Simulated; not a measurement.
## TlBr (Fm-3m): a volume series of phonon spectra

Aim: how the vibrations of TlBr shift with volume, and the expansion that follows. The starting cell is a computed one from a database.

Method: DFT LDA, scalar-relativistic, plane waves, PAW.

Report form: the programs' logs are mostly left out.

## (1) Set-up

The structure is cubic, space group Fm-3m (No. 225). Conventional cell: a = 6.684 Å, b = 6.684 Å, c = 6.684 Å, α = 90.00°, β = 90.00°, γ = 90.00°. Nearest to Tl lie 6 Br at 3.34 Å. Br has 6 Tl at 3.34 Å nearest. Farther neighbours and most contacts between anions are not listed.

## (2) A first coarse run

Before spending time, one coarse run tells the gap and the pressure of the starting cell.

input.yaml

```yaml
crystal:
  lattice:
    - [0.0, 3.3420417635, 3.3420417635]
    - [3.3420417635, 0.0, 3.3420417635]
    - [3.3420417635, 3.3420417635, 0.0]
  atoms:
    - { symbol: Tl, position: [0.0, 0.0, 0.0] }
    - { symbol: Br, position: [0.5, 0.5, 0.5] }
kpoints:
  mp_grid: { grid: [6, 6, 6] }
hamiltonian:
  xc: lda
scf:
  occupations: { method: gaussian, width: 0.1 }
output:
  forces: true
  stress: true
  eigenvalues: true
```

On the command line:

```console
> dft run input.yaml --threads 2 --pin off --max-ram 5120MiB --backend cpu --events-out ev --progress --plain --runs-dir out
```

Run time: 1.2 s. Hardware: 2 threads of Arm Neoverse V1, shared host; peak memory 0.28 GiB.

This step gave:

```yaml
pressure: -2.346 GPa
gap_on_the_k_mesh: 1.952 eV
volume_per_atom: 37.33 Å³
```

The start is under -2.3 GPa at this level and looks like an insulator or semiconductor on this mesh.

## (3) Finding the static equilibrium

Phonons are second derivatives about a minimum, so cell and atoms are relaxed first, inside the symmetry of the start.

input.yaml, the sections that differ from step 2:

```yaml
kpoints:
  mp_grid: { grid: [8, 8, 8] }
scf:
  occupations: { method: gaussian, width: 0.02 }
output:
  forces: true
  stress: true
  eigenvalues: true
  write_density: true
  write_potential: true
  elf: true
  volumetric_format: npy
relax:
  adjacent_minimum: "off"
  f_tol: 0.005
  max_steps: 80
  cell: { stress_tol: 0.05 }
# crystal, hamiltonian: as in step 2
```

Wall time 5.5 s (2 threads); peak memory 0.33 GiB; 10 s of CPU time.

The steps of the relaxation:

```csv
step,energy less that of the first step (eV),largest force component (eV/Å),pressure (GPa),volume (Å³)
1,0.0000,0.0000,-2.35,74.66
2,-0.0594,0.0000,-1.10,69.37
3,-0.0704,0.0000,0.38,65.29
4,-0.0713,0.0000,-0.03,66.28
5*,-0.0701,0.0000,-0.04,66.28
```

Relaxation steps marked * repeat the geometry before them on a plane-wave basis chosen anew for their cell, so energy and pressure can jump there.

Forces are held to the 48 operations that the run works with; a distortion that breaks them can't arise in this run.

```csv
"conventional cell, symmetrised",before,after,change
a (Å),6.684,6.424,-3.9 %
b (Å),6.684,6.424,-3.9 %
c (Å),6.684,6.424,-3.9 %
volume (Å³/atom),37.33,33.14,-11.2 %
```

The relaxed structure:

```xyz
2
Lattice="0.0000 3.2121 3.2121 3.2121 0.0000 3.2121 3.2121 3.2121 0.0000" Properties=species:S:1:pos:R:3 pbc="T T T"
Tl    0.0000    0.0000    0.0000
Br    3.2121    3.2121    3.2121
```

Numbers from this step:

```
pressure          : -0.03916 GPa
gap on the k-mesh : 1.495 eV
volume per atom   : 33.14 Å³
```

Valence density in the ac plane of the conventional cell at fractional y = 0.000, with atoms of Tl and Br within 0.2 Å of it. It is the smooth field of the valence electrons, not physical close to the nuclei.

Ten steps, logarithmic in the rise over the least value, from '_' (0.0 e/Å³) to '@' (7.8 e/Å³), each cell a mean:
```
@@%%**--..::==++++==++++--::::==##@@
##**==::....--++++++++==::....--++##
++==::..__..::--======::..____::--==
::::..______....::::::..________..::
::....________....::....________..::
----::..____..::------..______..::--
++==--::....::==****++--......::==++
++++==--..::==**%%%%##++--..::==++++
::++++--::::++##@@@@%%**--::::==++==
==++++--::::==##@@@@%%**--..::==++++
++++==::....--++####**==::....--++++
====::..____::--==++==::..__..::--==
::::..________..::::::..______....::
::....________..::::....________....
----..______..::------::..____..::--
**++--......::==++++==--::....::==**
%%##++--..::==++++++++==--..::==**%%
@@%%**--::::==++==::++++--::::++##@@
```
Columns run along a (6.4 Å), rows up along c (6.4 Å), edges of the conventional cell, whose origin can differ from the input's. Atoms in or near the plane, at fractional coordinates: Tl at (0.00, 0.00), Tl at (0.50, 0.50), Br at (0.50, 0.00), Br at (0.00, 0.50).

Electrostatic potential energy in the ac plane of the conventional cell at fractional y = 0.000, with atoms of Tl and Br within 0.2 Å of it. With pseudopotentials it is smooth inside the atoms' cores, unlike the true potential.

Ten even steps from '_' (-65 eV) to '@' (9 eV), each cell a mean:
```
----++%%@@@@%%--____..**@@@@@@##==--
--==##@@@@@@@@##--::++%%@@@@@@%%**==
##%%@@@@@@@@@@@@%%%%@@@@@@@@@@@@%%##
@@@@@@@@@@@@@@@@@@@@@@@@@@@@@@@@@@@@
@@@@@@@@@@@@@@@@@@@@@@@@@@@@@@@@@@@@
@@@@@@@@@@@@@@@@%%%%@@@@@@@@@@@@@@@@
++##@@@@@@@@@@##++++**%%@@@@@@@@%%**
__::##@@@@@@%%==------**@@@@@@@@++..
____++@@@@@@##--------++%%@@@@%%::__
__..**@@@@@@##==------++%%@@@@%%--__
::++%%@@@@@@%%**==--==##@@@@@@@@##--
%%@@@@@@@@@@@@%%####%%@@@@@@@@@@@@%%
@@@@@@@@@@@@@@@@@@@@@@@@@@@@@@@@@@@@
@@@@@@@@@@@@@@@@@@@@@@@@@@@@@@@@@@@@
%%@@@@@@@@@@@@@@@@@@@@@@@@@@@@@@@@%%
++**%%@@@@@@@@%%**++##@@@@@@@@@@##++
----**@@@@@@@@++..__::##@@@@@@%%==--
----++%%@@@@%%::______++@@@@@@##----
```
Columns run along a (6.4 Å; values clipped at the 3rd and 97th percentile), rows up along c (6.4 Å), edges of the conventional cell, whose origin can differ from the input's. Atoms in or near the plane, at fractional coordinates: Tl at (0.00, 0.00), Tl at (0.50, 0.50), Br at (0.50, 0.00), Br at (0.00, 0.50).

ELF in the ac plane of the conventional cell at fractional y = 0.000, with atoms of Tl and Br within 0.2 Å of it. It is the smooth field of the valence electrons, not physical close to the nuclei.

Ten even steps from '0' (0.03) to '9' (0.85), each cell a mean:
```
014315982059722430
344214898799621343
443102689997411234
221000245543100112
221000011111000122
875200123332101467
999511344444213799
479722441134314995
049822430014315970
059722430014315982
799621343344214898
997411234443102689
543100112221000245
111000122221000011
332101467875200123
444213799999511344
134314995479722441
014315970049822430
```
Columns run along a (6.4 Å), rows up along c (6.4 Å), edges of the conventional cell, whose origin can differ from the input's. Atoms in or near the plane, at fractional coordinates: Tl at (0.00, 0.00), Tl at (0.50, 0.50), Br at (0.50, 0.00), Br at (0.00, 0.50).

The relaxation ends with a pressure of -0.04 GPa.

## (4) A second relaxation

The relaxation is run once more from where the first one ended, as the script does after a large change of volume or of the gap, with mesh and occupations reviewed.

Edit input.yaml of step 3 so:

```diff
@@ -2,5 +2,5 @@
   lattice:
-    - [0.0, 3.3420417635, 3.3420417635]
-    - [3.3420417635, 0.0, 3.3420417635]
-    - [3.3420417635, 3.3420417635, 0.0]
+    - [0.0, 3.2120505859, 3.2120505859]
+    - [3.2120505859, 0.0, 3.2120505859]
+    - [3.2120505859, 3.2120505859, 0.0]
   atoms:
```

It took 2 s on 2 threads; peak memory 0.32 GiB.

Little changed from the start: no atom moved by 0.005 Å and no cell edge by 0.1 %.

Valence density in the ac plane of the conventional cell at fractional y = 0.000, with atoms of Tl and Br within 0.2 Å of it. It is the smooth field of the valence electrons, not physical close to the nuclei.

Ten steps, logarithmic in the rise over the least value, from '0' (0.0 e/Å³) to '9' (7.8 e/Å³), each cell a mean:
```
986312455455322479
764211355554211357
542101234442100234
221000112221000012
211000011211000012
332100123331000123
543211246653111245
554312468875312455
255322579986322454
455322479986312455
554211357764211355
442100234542101234
221000012221000112
211000012211000011
331000123332100123
653111245543211246
875312455554312468
986322454255322579
```
Columns run along a (6.4 Å), rows up along c (6.4 Å), edges of the conventional cell, whose origin can differ from the input's. Atoms in or near the plane, at fractional coordinates: Tl at (0.00, 0.00), Tl at (0.50, 0.50), Br at (0.50, 0.00), Br at (0.00, 0.50).

ELF in the ac plane of the conventional cell at fractional y = 0.000, with atoms of Tl and Br within 0.2 Å of it. It is the smooth field of the valence electrons, not physical close to the nuclei.

Ten even steps from '_' (0.03) to '@' (0.85), each cell a mean:
```
__..==--..++@@%%::__++@@##::::==--__
--====::..==%%@@%%##@@@@**::..--==--
====--..__::**%%@@@@@@##==....::--==
::::..______::==++++==--..____....::
::::..________..........______..::::
%%##++::____..::------::..__..==**##
@@@@@@++....--==========::..--##@@@@
==##@@##::::====....--==--..==@@@@++
__==@@%%::::==--____..==--..++@@##__
__++@@##::::==--____..==--..++@@%%::
##@@@@**::..--==----====::..==%%@@%%
@@@@##==....::--======--..__::**%%@@
++==--..____....::::::..______::==++
......______..::::::::..________....
----::..__..==**##%%##++::____..::--
======::..--##@@@@@@@@@@++....--====
..--==--..==@@@@++==##@@##::::====..
__..==--..++@@##____==@@%%::::==--__
```
Columns run along a (6.4 Å), rows up along c (6.4 Å), edges of the conventional cell, whose origin can differ from the input's. Atoms in or near the plane, at fractional coordinates: Tl at (0.00, 0.00), Tl at (0.50, 0.50), Br at (0.50, 0.00), Br at (0.00, 0.50).

Electrostatic potential energy in the ac plane of the conventional cell at fractional y = 0.000, with atoms of Tl and Br within 0.2 Å of it. With pseudopotentials it is smooth inside the atoms' cores, unlike the true potential.

Ten even steps from '0' (-65 eV) to '9' (9 eV), each cell a mean:
```
335899830016999743
347999973258999864
789999998899999987
999999999999999999
999999999999999999
999999998899999999
579999975568999986
027999843336999951
005999733335899820
016999743335899830
258999864347999973
899999987789999998
999999999999999999
999999999999999999
899999999999999998
568999986579999975
336999951027999843
335899820005999733
```
Columns run along a (6.4 Å; values clipped at the 3rd and 97th percentile), rows up along c (6.4 Å), edges of the conventional cell, whose origin can differ from the input's. Atoms in or near the plane, at fractional coordinates: Tl at (0.00, 0.00), Tl at (0.50, 0.50), Br at (0.50, 0.00), Br at (0.00, 0.50).

## (5) Relaxing to small residual forces and stress

The relaxation is repeated with tighter thresholds on force and stress, since phonons are sensitive to what is left; a change of mesh or smearing in the input moves the cell too.

input.yaml, the sections that differ from step 4:

```yaml
scf:
  occupations: { method: fixed }
output:
  forces: true
  stress: true
  eigenvalues: true
relax:
  adjacent_minimum: "off"
  f_tol: 0.001
  max_steps: 60
  cell: { stress_tol: 0.01 }
# crystal, kpoints, hamiltonian: as in step 4
```

It took 2.7 s on 2 threads; peak memory 0.32 GiB.

Little changed from the start: no atom moved by 0.005 Å and no cell edge by 0.1 %.

This step gave:

```
pressure          : -0.008595 GPa
gap on the k-mesh : 1.490 eV
volume per atom   : 33.10 Å³
```

The residual pressure is -0.0086 GPa, small enough for phonons.

## (6) Lattice dynamics at this volume, V/V0 1

The same q-mesh and k-mesh are kept at every volume, so that much of their error can cancel in the differences.

input.yaml

```yaml
crystal:
  lattice:
    - [0.0, 3.2108040999, 3.2108040999]
    - [3.2108040999, 0.0, 3.2108040999]
    - [3.2108040999, 3.2108040999, 0.0]
  atoms:
    - { symbol: Tl, position: [0.0, 0.0, 0.0] }
    - { symbol: Br, position: [0.5, 0.5, 0.5] }
kpoints:
  mp_grid: { grid: [8, 8, 8] }
hamiltonian:
  xc: lda
scf:
  occupations: { method: fixed }
output:
  eigenvalues: true
phonons:
  method: dfpt
  dielectric: true
  rigid_motions: translations
  qmesh: [4, 4, 4]
  temperatures: { t_max: 1000, t_step: 50 }
  qpath:
    path:
      - [[0.0, 0.0, 0.0], [0.5, 0.0, 0.5], [0.625, 0.25, 0.625]]
      - [[0.375, 0.375, 0.75], [0.0, 0.0, 0.0], [0.5, 0.5, 0.5], [0.5, 0.25, 0.75], [0.5, 0.0, 0.5]]
    npoints: 10
```

Elapsed: 3.3 min, on 2 threads; peak memory 1.1 GiB; 6.6 min of CPU time.

Numbers from this step:

```yaml
gamma_frequencies: 0, 0, 0, 67.52, 67.52, 67.52 cm⁻¹ (negative: imaginary)
lowest_frequency_on_the_path: 0 cm⁻¹
zero_point_energy: 0.02211 eV/cell
point_group: m-3m
highest_frequency: 114.4 cm⁻¹
debye_temperature_from_the_second_moment: 121 K
```

LO-TO term included. The phonon branches at the labelled points (cm⁻¹):

```
    point  branch 1  branch 2  branch 3  branch 4  branch 5  branch 6
        Γ         0         0         0        68        68       114
  halfway        12        12        56        69        69        96
        X        14        14        20        64        67        67
  halfway        22        23        27        65        69        75
        U        26        33        44        67        75        88
jump to K        26        33        44        67        75        88
  halfway        16        36        53        72        83       107
        Γ         0         0         0        68        68       114
  halfway        30        30        44        79        79       113
        L        39        39        68        87        87       105
  halfway        36        37        54        80        81        98
        W        20        20        50        67        67        91
  halfway        18        24        37        66        69        81
        X        14        14        20        64        67        67
```

Tetrahedra on 20 20 20, mean over bins of 1 cm⁻¹. The phonon density of states by wavenumber; read off at these points:

```csv
wavenumber (cm⁻¹),phonon density of states (1/cm⁻¹/cell)
0.5,0
3.5,1.4e-4
6.5,9.3e-4
9.5,0.0028
12.5,0.0119
15.5,0.0307
18.5,0.0574
22.5,0.0715
25.5,0.0812
28.5,0.0738
31.5,0.0776
34.5,0.0941
37.5,0.154
38.5,0.218
40.5,0.0156
43.5,0.0213
46.5,0.0309
49.5,0.0551
52.5,0.0599
53.5,0.0747
55.5,0.0498
59.5,0.0388
62.5,0.0102
65.5,0.0163
68.5,0.0844
70.5,0.171
71.5,0.169
74.5,0.105
77.5,0.0920
80.5,0.0918
83.5,0.102
84.5,0.110
86.5,0.0889
89.5,0.0231
92.5,0.0391
95.5,0.0458
96.5,0.0455
99.5,0.0417
102.5,0.0370
105.5,0.0295
108.5,0.0209
111.5,0.0183
114.5,0.00595
```

Harmonic. Thermo, by row:

| T (K) | F_vib (meV/atom) | S (J/mol-atom/K) | C_V (J/mol-atom/K) |
| --- | --- | --- | --- |
| 0 | 11.05 | 0 | 0 |
| 50 | 7.13 | 17.91 | 19.24 |
| 100 | -6.36 | 32.86 | 23.23 |
| 150 | -26.03 | 42.49 | 24.15 |
| 200 | -49.95 | 49.49 | 24.49 |
| 250 | -77.07 | 54.98 | 24.65 |
| 300 | -106.8 | 59.48 | 24.74 |
| 350 | -138.6 | 63.3 | 24.79 |
| 400 | -172.3 | 66.61 | 24.83 |
| 450 | -207.6 | 69.54 | 24.85 |
| 500 | -244.3 | 72.16 | 24.87 |
| 550 | -282.3 | 74.53 | 24.88 |
| 600 | -321.5 | 76.69 | 24.89 |
| 650 | -361.8 | 78.69 | 24.9 |
| 700 | -403 | 80.53 | 24.91 |
| 750 | -445.2 | 82.25 | 24.91 |
| 800 | -488.3 | 83.86 | 24.91 |
| 850 | -532.1 | 85.37 | 24.92 |
| 900 | -576.7 | 86.79 | 24.92 |
| 950 | -622.1 | 88.14 | 24.92 |
| 1000 | -668.1 | 89.42 | 24.92 |

Phonopy on the run's constants, 15x15x15 mesh, Gaussian sigma 2.0 cm⁻¹. The modes by wavenumber; read off at these points; values in 1/cm⁻¹/cell:

| wavenumber (cm⁻¹) | Br | Tl |
| --- | --- | --- |
| -5.0 | 0 | 7.8e-6 |
| 0.0 | 5.0e-5 | 1.3e-4 |
| 5.0 | 1.7e-4 | 4.5e-4 |
| 10.0 | 0.00158 | 0.00433 |
| 15.0 | 0.00878 | 0.0226 |
| 20.0 | 0.0183 | 0.0447 |
| 23.8 | 0.0209 | 0.0528 |
| 25.0 | 0.0207 | 0.0544 |
| 30.0 | 0.0145 | 0.0601 |
| 35.0 | 0.00971 | 0.0957 |
| 37.6 | 0.00698 | 0.115 |
| 40.0 | 0.00462 | 0.0700 |
| 45.0 | 0.00435 | 0.0234 |
| 50.0 | 0.00694 | 0.0424 |
| 53.2 | 0.0077 | 0.0489 |
| 55.0 | 0.00724 | 0.0470 |
| 60.0 | 0.00356 | 0.0257 |
| 65.0 | 0.0125 | 0.0134 |
| 70.0 | 0.0851 | 0.0374 |
| 71.4 | 0.0958 | 0.0381 |
| 75.0 | 0.0809 | 0.0240 |
| 80.0 | 0.0778 | 0.0132 |
| 83.6 | 0.0885 | 0.00843 |
| 85.0 | 0.0824 | 0.00639 |
| 90.0 | 0.0310 | 0.00188 |
| 95.0 | 0.0407 | 0.00165 |
| 96.6 | 0.0423 | 0.0016 |
| 100.0 | 0.0389 | 0.00171 |
| 105.0 | 0.0281 | 0.00257 |
| 110.0 | 0.0164 | 0.00343 |
| 115.0 | 0.00564 | 0.00172 |
| 120.0 | 4.0e-5 | 1.0e-5 |
| 125.0 | 0 | 0 |

Born charge (rows field, columns displacement) (e), principal values of the symmetric part by kind of site:

| atom | atoms with these values | low | middle | high | mean |
| --- | --- | --- | --- | --- | --- |
| Tl1 | 1 | 1.99 | 1.99 | 1.99 | 1.99 |
| Br2 | 1 | -1.99 | -1.99 | -1.99 | -1.99 |

In full for Tl1:

```
1.99 0.00 0.00
0.00 1.99 0.00
0.00 0.00 1.99
```

ε∞:

```
6.01 0.00 0.00
0.00 6.01 0.00
0.00 0.00 6.01
```

No LO-TO term. The modes at Γ (shares of kinetic energy by element, %):

| mode | frequency (cm⁻¹) | symmetry | Tl % | Br % |
| --- | --- | --- | --- | --- |
| 1 | 0.0 | T1u | 72 | 28 |
| 2 | 0.0 | T1u | 72 | 28 |
| 3 | 0.0 | T1u | 72 | 28 |
| 4 | 67.5 | T1u | 28 | 72 |
| 5 | 67.5 | T1u | 28 | 72 |
| 6 | 67.5 | T1u | 28 | 72 |

Displacements in mode 4 (67.5 cm⁻¹), the largest set to 1:
```
Tl1  0.00  0.17 -0.39
Br2  0.00 -0.44  1.00
```

No mode is imaginary beyond numerical noise at the solved wavevectors.

## (7) A cell at another volume, V/V0 1.015

Symmetry fixes every atom, so a single point at the scaled cell gives the energy and pressure of this member.

The cell differs from the one that the last finished run ended in (a 4.541 → 4.563 Å, b 4.541 → 4.563 Å, c 4.541 → 4.563 Å).

input.yaml, the sections that differ from step 6:

```yaml
crystal:
  lattice:
    - [0.0, 3.2267785126, 3.2267785126]
    - [3.2267785126, 0.0, 3.2267785126]
    - [3.2267785126, 3.2267785126, 0.0]
  atoms:
    - { symbol: Tl, position: [0.0, 0.0, 0.0] }
    - { symbol: Br, position: [0.5, 0.5, 0.5] }
output:
  forces: true
  stress: true
  eigenvalues: true
# kpoints, hamiltonian, scf: as in step 6
# phonons: removed
```

Wall time 0.93 s (2 threads); peak memory 0.3 GiB.

Numbers from this step:

| Quantity | Value |
| --- | --- |
| pressure | -0.3860 GPa |
| gap on the k-mesh | 1.554 eV |
| volume per atom | 33.60 Å³ |

At this level the gap is 1.55 eV on the k-mesh of the self-consistent run, which can miss the band edges.

## (8) Lattice dynamics at this volume, V/V0 1.015

Phonons at this volume give one point of F(V, T); meshes stay fixed along the series.

input.yaml, the sections that differ from step 7:

```yaml
output:
  eigenvalues: true
phonons:
  method: dfpt
  dielectric: true
  rigid_motions: translations
  qmesh: [4, 4, 4]
  temperatures: { t_max: 1000, t_step: 50 }
  qpath:
    path:
      - [[0.0, 0.0, 0.0], [0.5, 0.0, 0.5], [0.625, 0.25, 0.625]]
      - [[0.375, 0.375, 0.75], [0.0, 0.0, 0.0], [0.5, 0.5, 0.5], [0.5, 0.25, 0.75], [0.5, 0.0, 0.5]]
    npoints: 10
# crystal, kpoints, hamiltonian, scf: as in step 7
```

The job ended after 3.4 min (2 threads; peak memory 1.2 GiB; 6.8 min of CPU time).

No mode is imaginary beyond numerical noise at the solved wavevectors. The highest zone-centre mode (no LO–TO term) moved by -5.0 % for a volume change of +1.5 %.

## (9) Single point at a scaled cell, V/V0 0.985

The cell differs from the one that the last finished run ended in (a 4.563 → 4.518 Å, b 4.563 → 4.518 Å, c 4.563 → 4.518 Å).

input.yaml, the sections that differ from step 8:

```yaml
crystal:
  lattice:
    - [0.0, 3.1946691336, 3.1946691336]
    - [3.1946691336, 0.0, 3.1946691336]
    - [3.1946691336, 3.1946691336, 0.0]
  atoms:
    - { symbol: Tl, position: [0.0, 0.0, 0.0] }
    - { symbol: Br, position: [0.5, 0.5, 0.5] }
output:
  forces: true
  stress: true
  eigenvalues: true
# kpoints, hamiltonian, scf: as in step 8
# phonons: removed
```

Run time: 0.91 s. Hardware: 2 threads; peak memory 0.3 GiB; 1.6 s of CPU time.

The run ends at a pressure of 0.40 GPa.

(Continued in part 2 of 2.)

[Logs are printed without paths, hosts, clocks, repeated set-up lines and the standing remarks that a program may print on its own settings, such as how far it seeks lower states.]

[Hosts, paths, dates, database ids (printed as entryN), source tags and the programs' standing remarks are cut or masked in the printed files.]

[A step with changed settings may run another functional than the one named; its input shows which.]

[Of the runs on displaced cells, only some may be shown.]
